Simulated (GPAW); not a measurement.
Consider CSO (Cm).

```cif
data_structure
_symmetry_space_group_name_H-M 'P 1'
_symmetry_Int_Tables_number 1
_cell_length_a 4.4638
_cell_length_b 4.4638
_cell_length_c 4.2450
_cell_angle_alpha 97.341
_cell_angle_beta 97.341
_cell_angle_gamma 108.729
_cell_volume 78.15
loop_
_atom_site_label
_atom_site_type_symbol
_atom_site_fract_x
_atom_site_fract_y
_atom_site_fract_z
_atom_site_occupancy
S1 S 0.31168 0.31168 0.99850 1
O2 O 0.78374 0.78374 0.43643 1
C3 C 0.58039 0.58039 0.24835 1
```

Absorber: atom 2, with 1 C at 1.18 Å (terminal, site symmetry m). Method: GPAW, LDA, full core hole (charged cell), 12-atom cell with 6.5 Å between holes, 4×4×4 k points, dipole transitions, Gaussian full width 0.9 eV up to 4 eV, rising linearly to 3.5 eV at 25 eV.

Where do the maxima of the O K edge fall?

Main maxima up to 24 eV above the zero (height): 0.0 eV (6.42), 2.7 eV (1.86) and 10.5 eV (1.25). A K edge sees empty p states on the absorber. The total-energy difference plus the lowest empty eigenvalue puts the zero at 536.57 eV. One term is added: -8.83 eV, since the hole is spin-paired here and a spin-polarised one costs that much less in the free atom (computed apart). The photon energy is then 527.74 eV. The functional and the charged cell's background leave an error in such absolute values: in the free atom LDA prices this hole 4.1 eV below PBE (computed apart), and PBE is itself good to a few eV.

The O K spectrum (energy from the lowest empty level; intensity scaled to a mean of 1 over the first 20 eV; polarised curves are means over the symmetry-equivalent atoms):

| E (eV) | isotropic | ε ∥ x | ε ∥ y | ε ∥ z |
| --- | --- | --- | --- | --- |
| -2.0 | 0.00 | 0.00 | 0.00 | 0.00 |
| -1.5 | 0.00 | 0.00 | 0.00 | 0.00 |
| -1.0 | 0.17 | 0.11 | 0.27 | 0.14 |
| -0.5 | 2.49 | 1.61 | 3.80 | 2.05 |
| 0.0 | 6.42 | 4.22 | 9.68 | 5.37 |
| 0.5 | 3.00 | 2.00 | 4.46 | 2.54 |
| 1.0 | 0.25 | 0.17 | 0.37 | 0.22 |
| 1.5 | 0.02 | 0.04 | 0.01 | 0.03 |
| 2.0 | 0.41 | 0.69 | 0.00 | 0.55 |
| 2.5 | 1.65 | 2.76 | 0.01 | 2.18 |
| 3.0 | 1.52 | 2.51 | 0.07 | 1.97 |
| 3.5 | 0.71 | 1.19 | 0.11 | 0.84 |
| 4.0 | 0.31 | 0.53 | 0.06 | 0.34 |
| 4.5 | 0.17 | 0.23 | 0.05 | 0.23 |
| 5.0 | 0.24 | 0.29 | 0.08 | 0.36 |
| 5.5 | 0.40 | 0.47 | 0.17 | 0.56 |
| 6.0 | 0.54 | 0.57 | 0.37 | 0.67 |
| 6.5 | 0.59 | 0.58 | 0.54 | 0.65 |
| 7.0 | 0.68 | 0.72 | 0.58 | 0.76 |
| 7.5 | 0.84 | 1.03 | 0.50 | 0.99 |
| 8.0 | 0.89 | 1.25 | 0.37 | 1.05 |
| 8.5 | 0.85 | 1.27 | 0.33 | 0.96 |
| 9.0 | 0.88 | 1.26 | 0.43 | 0.94 |
| 9.5 | 1.03 | 1.40 | 0.61 | 1.07 |
| 10.0 | 1.19 | 1.60 | 0.76 | 1.22 |
| 10.5 | 1.25 | 1.66 | 0.82 | 1.28 |
| 11.0 | 1.22 | 1.56 | 0.83 | 1.27 |
| 11.5 | 1.18 | 1.44 | 0.84 | 1.27 |
| 12.0 | 1.16 | 1.35 | 0.86 | 1.26 |
| 12.5 | 1.15 | 1.29 | 0.92 | 1.26 |
| 13.0 | 1.16 | 1.22 | 0.97 | 1.30 |
| 13.5 | 1.17 | 1.17 | 0.97 | 1.37 |
| 14.0 | 1.17 | 1.16 | 0.94 | 1.42 |
| 14.5 | 1.15 | 1.18 | 0.88 | 1.39 |
| 15.0 | 1.11 | 1.22 | 0.83 | 1.27 |
| 15.5 | 1.07 | 1.26 | 0.80 | 1.14 |
| 16.0 | 1.05 | 1.32 | 0.78 | 1.07 |
| 16.5 | 1.06 | 1.38 | 0.75 | 1.05 |
| 17.0 | 1.06 | 1.40 | 0.72 | 1.06 |
| 17.5 | 1.04 | 1.37 | 0.68 | 1.06 |
| 18.0 | 0.99 | 1.29 | 0.64 | 1.04 |
| 18.5 | 0.93 | 1.17 | 0.61 | 1.00 |
| 19.0 | 0.88 | 1.07 | 0.61 | 0.96 |
| 19.5 | 0.85 | 0.99 | 0.62 | 0.93 |
| 20.0 | 0.84 | 0.95 | 0.64 | 0.93 |
| 20.5 | 0.84 | 0.93 | 0.66 | 0.94 |
| 21.0 | 0.86 | 0.92 | 0.68 | 0.96 |
| 21.5 | 0.87 | 0.92 | 0.71 | 0.97 |
| 22.0 | 0.87 | 0.92 | 0.74 | 0.96 |
| 22.5 | 0.88 | 0.91 | 0.77 | 0.94 |
| 23.0 | 0.87 | 0.91 | 0.80 | 0.90 |
| 23.5 | 0.86 | 0.90 | 0.82 | 0.87 |
| 24.0 | 0.85 | 0.89 | 0.82 | 0.83 |
| 24.5 | 0.83 | 0.88 | 0.82 | 0.80 |
| 25.0 | 0.82 | 0.87 | 0.81 | 0.79 |
| 25.5 | 0.82 | 0.86 | 0.81 | 0.79 |
| 26.0 | 0.82 | 0.86 | 0.81 | 0.80 |
| 26.5 | 0.83 | 0.87 | 0.82 | 0.82 |
| 27.0 | 0.85 | 0.87 | 0.83 | 0.84 |
| 27.5 | 0.87 | 0.89 | 0.84 | 0.87 |
| 28.0 | 0.89 | 0.91 | 0.85 | 0.91 |
| 28.5 | 0.91 | 0.94 | 0.86 | 0.95 |
| 29.0 | 0.93 | 0.98 | 0.85 | 0.98 |
| 29.5 | 0.95 | 1.02 | 0.82 | 1.00 |
| 30.0 | 0.95 | 1.06 | 0.79 | 1.00 |
| 30.5 | 0.94 | 1.07 | 0.75 | 0.99 |
| 31.0 | 0.91 | 1.06 | 0.71 | 0.95 |
| 31.5 | 0.87 | 1.02 | 0.69 | 0.90 |
| 32.0 | 0.83 | 0.97 | 0.68 | 0.85 |

The mesh is coarse (0.29 Å⁻¹ between points), so small maxima may be mesh ripples. The structure is a computed Materials Project entry and may be a hypothetical form.

Wall times of the underlying runs (GPAW, LDA, CSO, cutoff 500 eV), all on 4 MPI ranks of Arm Neoverse V2, shared host:

| run | atoms | k-mesh | spectrum's k-mesh | empty bands | core hole | wall time |
| --- | --- | --- | --- | --- | --- | --- |
| SCF | 3 | 6×6×6 | – | – | – | 7.9 s |
| core-level spectrum | 12 | 4×4×4 | 4×4×4 | 188 | FCH | 8.4 min |

[Banner, clock and machine lines of the logs are left out without a mark of their own.]

[Logs are printed without paths, hosts, clocks, repeated set-up lines and the standing remarks that a program may print on its own settings, such as how far it seeks lower states.]

[Hosts, paths, dates, database ids (printed as entryN), source tags and the programs' standing remarks are cut or masked in the printed files.]

[Lists of maxima count a maximum above −3 eV only where it reaches 4 % of the highest in the window and stands out from its surroundings by 2 % of it (1.5 % where it reaches 55 %); shoulders and weaker maxima are passed over, and of the rest the first, up to two pre-edge ones and the few strongest are named.]
